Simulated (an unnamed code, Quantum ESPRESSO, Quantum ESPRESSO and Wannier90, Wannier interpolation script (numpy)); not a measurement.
**Spin Hall response of CaIn**

Wanted: a Wannier model of CaIn with spin–orbit coupling and its spin Hall conductivity.

Main program and level: Quantum ESPRESSO and Wannier90; PBE, plane waves, spinors with spin–orbit coupling; Wannier interpolation.

### Step 1. Starting point

The structure is cubic, space group Pm-3m (No. 221). Conventional cell: a = 3.843 Å, b = 3.843 Å, c = 3.843 Å, α = 90.00°, β = 90.00°, γ = 90.00°. Ca has 8 In at 3.33 Å nearest. Nearest to In lie 8 Ca at 3.33 Å. Farther neighbours are not listed.

The cell is taken from the Materials Project. The cell comes from a database of computed structures and need not be a phase that has been made.

### Step 2. The state with spin–orbit coupling

A spin Hall current needs spin–orbit coupling here, so the states are spinors from the start. The run fixes the density and the energy scale for the windows of the Wannier step.

The input, scf.in:

```
&control
  calculation = 'scf', prefix = 'w', outdir = './tmp', pseudo_dir = './pseudo'
/
&system
  ibrav = 0, nat = 2, ntyp = 2
  ecutwfc = 60
  occupations = 'smearing', smearing = 'fd', degauss = 0.003675
  nbnd = 47
  noncolin = .true., lspinorb = .true.
/
&electrons
  conv_thr = 1e-09, mixing_beta = 0.4, mixing_mode = 'plain', electron_maxstep = 100
/
CELL_PARAMETERS angstrom
 3.84336532 0.00000000 0.00000000
 0.00000000 3.84336532 0.00000000
 0.00000000 0.00000000 3.84336532
ATOMIC_SPECIES
 Ca 1.0 Ca.upf
 In 1.0 In.upf
ATOMIC_POSITIONS crystal
 Ca 0.00000000 0.00000000 0.00000000
 In 0.50000000 0.50000000 0.50000000
K_POINTS automatic
 6 6 6 0 0 0
```

Run with:

```bash
OMP_NUM_THREADS=1 mpirun -n 4 pw.x -nk 4 -in scf.in > scf.out
```

The program printed:

```text
[excerpt: banner, timings and solver notes left out]
Program PWSCF v.7.5 starts
     bravais-lattice index     =            0
     lattice parameter (alat)  =       7.2629  a.u.
     unit-cell volume          =     383.1172 (a.u.)^3
     number of atoms/cell      =            2
     number of atomic types    =            2
     number of electrons       =        23.00
     number of Kohn-Sham states=           47
     kinetic-energy cutoff     =      60.0000  Ry
     charge density cutoff     =     240.0000  Ry
     scf convergence threshold =      1.0E-09
     mixing beta               =       0.4000
     number of iterations used =            8  plain     mixing
     Exchange-correlation= PBE
                           (   1   4   3   4   0   0   0)
     Non magnetic calculation with spin-orbit
     celldm(1)=   7.262908  celldm(2)=   0.000000  celldm(3)=   0.000000
     celldm(4)=   0.000000  celldm(5)=   0.000000  celldm(6)=   0.000000
     crystal axes: (cart. coord. in units of alat)
               a(1) = (   1.000000   0.000000   0.000000 )
               a(2) = (   0.000000   1.000000   0.000000 )
               a(3) = (   0.000000   0.000000   1.000000 )
     reciprocal axes: (cart. coord. in units 2 pi/alat)
               b(1) = (  1.000000  0.000000  0.000000 )
               b(2) = (  0.000000  1.000000  0.000000 )
               b(3) = (  0.000000  0.000000  1.000000 )
     PseudoPot. # 1 for Ca read from file:
     ./pseudo/Ca.upf
     Pseudo is Norm-conserving + core correction, Zval = 10.0
     Generated using ONCVPSP code by D. R. Hamann
     PseudoPot. # 2 for In read from file:
     ./pseudo/In.upf
     Pseudo is Norm-conserving + core correction, Zval = 13.0
     Generated using ONCVPSP code by D. R. Hamann
     atomic species   valence    mass     pseudopotential
     Ca               10.00     1.00000     Ca( 1.00)
     In               13.00     1.00000     In( 1.00)
     48 Sym. Ops., with inversion, found
   Cartesian axes
     site n.     atom                  positions (alat units)
         1        Ca     tau(   1) = (   0.0000000   0.0000000   0.0000000  )
         2        In     tau(   2) = (   0.5000000   0.5000000   0.5000000  )
     number of k points=    20  Fermi-Dirac smearing, width (Ry)=  0.0037
                       cart. coord. in units 2pi/alat
        k(    1) = (   0.0000000   0.0000000   0.0000000), wk =   0.0046296
        k(    2) = (   0.0000000   0.0000000   0.1666667), wk =   0.0277778
[... cut ...]
    16.4809  16.4809  19.3095  19.3095  22.7310  22.7310  22.8641
          k = 0.3333 0.3333-0.5000 (  3018 PWs)   bands (ev):
   -32.5468 -32.5468 -13.8589 -13.8589 -13.4926 -13.4926 -13.4750 -13.4750
    -6.0647  -6.0647  -6.0590  -6.0590  -5.2493  -5.2493  -5.1832  -5.1832
    -5.1680  -5.1680   4.7462   4.7462   7.2064   7.2064   7.9786   7.9786
     9.4595   9.4595  11.1861  11.1861  11.4319  11.4319  12.1115  12.1115
    13.7821  13.7821  14.9319  14.9319  15.4195  15.4195  15.5264  15.5264
    16.5516  16.5516  18.3095  18.3095  23.3799  23.3800  24.5673
          k = 0.3333-0.5000-0.5000 (  3016 PWs)   bands (ev):
   -32.5452 -32.5452 -13.8648 -13.8648 -13.4992 -13.4992 -13.4810 -13.4810
    -6.0612  -6.0612  -6.0579  -6.0579  -5.2530  -5.2530  -5.1754  -5.1754
    -5.1596  -5.1596   5.3078   5.3078   7.3282   7.3282   7.4973   7.4973
     8.9874   8.9874  11.0765  11.0765  12.0910  12.0910  12.0999  12.0999
    13.7002  13.7002  14.1534  14.1534  15.5107  15.5107  16.0418  16.0418
    16.1256  16.1256  16.9016  16.9016  24.8537  24.8538  25.6560
          k =-0.5000-0.5000-0.5000 (  3016 PWs)   bands (ev):
   -32.5437 -32.5437 -13.8705 -13.8705 -13.4968 -13.4968 -13.4968 -13.4968
    -6.0563  -6.0563  -6.0563  -6.0563  -5.2552  -5.2552  -5.1586  -5.1586
    -5.1586  -5.1586   6.2993   6.2993   7.2442   7.2442   7.4891   7.4891
     7.4891   7.4891  12.2016  12.2016  12.2257  12.2257  12.2257  12.2257
    13.7176  13.7176  13.7176  13.7176  15.4654  15.4654  15.6264  15.6264
    15.6264  15.6264  15.6972  15.6972  27.7231  27.7232  28.1349
     the Fermi energy is     8.9798 ev
!    total energy              =    -210.32925710 Ry
     estimated scf accuracy    <          6.7E-10 Ry
     smearing contrib. (-TS)   =      -0.00095764 Ry
     internal energy E=F+TS    =    -210.32829946 Ry
     The total energy is F=E-TS. E is the sum of the following terms:
     one-electron contribution =     -67.94229892 Ry
     hartree contribution      =      46.13949167 Ry
     xc contribution           =     -54.73109550 Ry
     ewald contribution        =    -133.79439671 Ry
     convergence has been achieved in   7 iterations
     XML data file, charge density, pseudopotentials, collected wavefunctions
     Called by init_run:
     Called by electrons:
     Called by c_bands:
     Called by *egterg:
     Called by h_psi:
                                        0.00s GPU  (     236 calls)
     General routines
     Parallel routines
=------------------------------------------------------------------------------=
   JOB DONE.
=------------------------------------------------------------------------------=
=------------------------------------------------------------------------------=
   JOB DONE.
=------------------------------------------------------------------------------=
```

It took 17 s on 4 MPI ranks of Arm Neoverse V2, shared host.

This step gave:

| Quantity | Value |
| --- | --- |
| Fermi energy | 8.980 eV |

The run, held to time reversal, converged; its Fermi energy lies at 8.98 eV on this program's zero.

### Step 3. States along a path

A path that lies mostly off the mesh serves as the test of the interpolation.

The input, bands.in:

```
&control
  calculation = 'bands', prefix = 'w', outdir = './tmp', pseudo_dir = './pseudo', verbosity = 'low'
/
&system
  ibrav = 0, nat = 2, ntyp = 2
  ecutwfc = 60
  occupations = 'smearing', smearing = 'fd', degauss = 0.003675
  nbnd = 47
  noncolin = .true., lspinorb = .true.
/
&electrons
  conv_thr = 1e-09, mixing_beta = 0.4, mixing_mode = 'plain', electron_maxstep = 100, diago_full_acc = .true.
/
CELL_PARAMETERS angstrom
 3.84336532 0.00000000 0.00000000
 0.00000000 3.84336532 0.00000000
 0.00000000 0.00000000 3.84336532
ATOMIC_SPECIES
 Ca 1.0 Ca.upf
 In 1.0 In.upf
ATOMIC_POSITIONS crystal
 Ca 0.00000000 0.00000000 0.00000000
 In 0.50000000 0.50000000 0.50000000
K_POINTS crystal_b
6
 0.00000000 0.00000000 0.00000000 10
 0.00000000 0.50000000 0.00000000 10
 0.50000000 0.50000000 0.00000000 10
 0.00000000 0.00000000 0.00000000 10
 0.50000000 0.50000000 0.50000000 10
 0.00000000 0.50000000 0.00000000 10
```

Run with:

```bash
OMP_NUM_THREADS=1 mpirun -n 4 pw.x -nk 4 -in bands.in > bands.out
```

The program printed:

```text
[excerpt: banner, timings and solver notes left out]
[banner, memory and clock lines left out]
     bravais-lattice index     =            0
     lattice parameter (alat)  =       7.2629  a.u.
     unit-cell volume          =     383.1172 (a.u.)^3
     number of atoms/cell      =            2
     number of atomic types    =            2
     number of electrons       =        23.00
     number of Kohn-Sham states=           47
     kinetic-energy cutoff     =      60.0000  Ry
     charge density cutoff     =     240.0000  Ry
     Exchange-correlation= PBE
[...]
k = 0.0000 0.5000 0.0000 (  2946 PWs)   bands (ev):
   -32.5555 -32.5555 -13.8320 -13.8320 -13.4778 -13.4778 -13.4097 -13.4097
    -6.0814  -6.0814  -6.0568  -6.0568  -5.2406  -5.2406  -5.2077  -5.2077
    -5.1881  -5.1881   3.2375   3.2375   5.4359   5.4359  10.4457  10.4457
    10.4697  10.4697  10.5861  10.5861  12.9334  12.9334  13.5658  13.5658
    15.7335  15.7335  15.9277  15.9277  16.2392  16.2392  16.5795  16.5795
    17.2232  17.2232  17.2867  17.2867  18.3443  18.3443  21.4376
     XML data file, pseudopotentials, collected wavefunctions
                                        0.00s GPU  (     953 calls)
                                        0.00s GPU  (     953 calls)
```

Wall time 72 s (4 MPI ranks); 4.8 min of CPU time.

### Step 4. Non-self-consistent run

This interface needs every point of a uniform mesh, without symmetry, and many empty states for the outer window.

The input, nscf.in:

```
&control
  calculation = 'nscf', prefix = 'w', outdir = './tmp', pseudo_dir = './pseudo', verbosity = 'low'
/
&system
  ibrav = 0, nat = 2, ntyp = 2
  ecutwfc = 60
  occupations = 'smearing', smearing = 'fd', degauss = 0.003675
  nbnd = 72
  noncolin = .true., lspinorb = .true.
  nosym = .true., noinv = .true.
/
&electrons
  conv_thr = 1e-09, mixing_beta = 0.4, mixing_mode = 'plain', electron_maxstep = 100, diago_full_acc = .true.
/
CELL_PARAMETERS angstrom
 3.84336532 0.00000000 0.00000000
 0.00000000 3.84336532 0.00000000
 0.00000000 0.00000000 3.84336532
ATOMIC_SPECIES
 Ca 1.0 Ca.upf
 In 1.0 In.upf
ATOMIC_POSITIONS crystal
 Ca 0.00000000 0.00000000 0.00000000
 In 0.50000000 0.50000000 0.50000000
K_POINTS crystal
64
 0.0000000000 0.0000000000 0.0000000000 0.01562500
 0.0000000000 0.0000000000 0.2500000000 0.01562500
 0.0000000000 0.0000000000 0.5000000000 0.01562500
 ... (the rest of the uniform mesh)
```

Run with:

```bash
OMP_NUM_THREADS=1 mpirun -n 4 pw.x -nk 4 -in nscf.in > nscf.out
```

The program printed:

```text
[excerpt: banner, timings and solver notes left out]
[banner, memory and clock lines left out]
     bravais-lattice index     =            0
     lattice parameter (alat)  =       7.2629  a.u.
     unit-cell volume          =     383.1172 (a.u.)^3
     number of atoms/cell      =            2
     number of atomic types    =            2
     number of electrons       =        23.00
     number of Kohn-Sham states=           72
     kinetic-energy cutoff     =      60.0000  Ry
     charge density cutoff     =     240.0000  Ry
     Exchange-correlation= PBE
[...]
The potential is recalculated from file :
     ./tmp/w.save/charge-density
     Starting wfcs are   28 randomized atomic wfcs +   44 random wfcs
     Band Structure Calculation
MPI_ABORT was invoked on rank 1 in communicator MPI_COMM_WORLD
  Errorcode: 271
NOTE: invoking MPI_ABORT causes Open MPI to kill all MPI processes.
You may or may not see output from other processes, depending on
exactly when Open MPI kills them.
"abort". This may have caused other processes in the application to be
terminated by signals sent by prterun (as reported here).
"abort". This may have caused other processes in the application to be
terminated by signals sent by prterun (as reported here).
```

The job ended after 10 s (4 MPI ranks).

The run ended with an error.

### Step 5. What came out

| Quantity | Value |
| --- | --- |
| Hall conductivities | none obtained |

**Reading.** No Hall value is taken from this chain: it ended before the sums over the zone.

[Logs and program files are shortened in this print: banners, set-up blocks, solver, clock and traceback lines can be left out without a mark of their own.]

[Logs are printed without paths, hosts, clocks, repeated set-up lines and the standing remarks that a program may print on its own settings, such as how far it seeks lower states.]

[Hosts, paths, dates, database ids (printed as entryN), source tags and the programs' standing remarks are cut or masked in the printed files.]

[Where a cell is said to come from a database of computed structures, the database is the Materials Project.]

[Lattice constants of own cells that a recipe calls measured were typed without a cited source.]
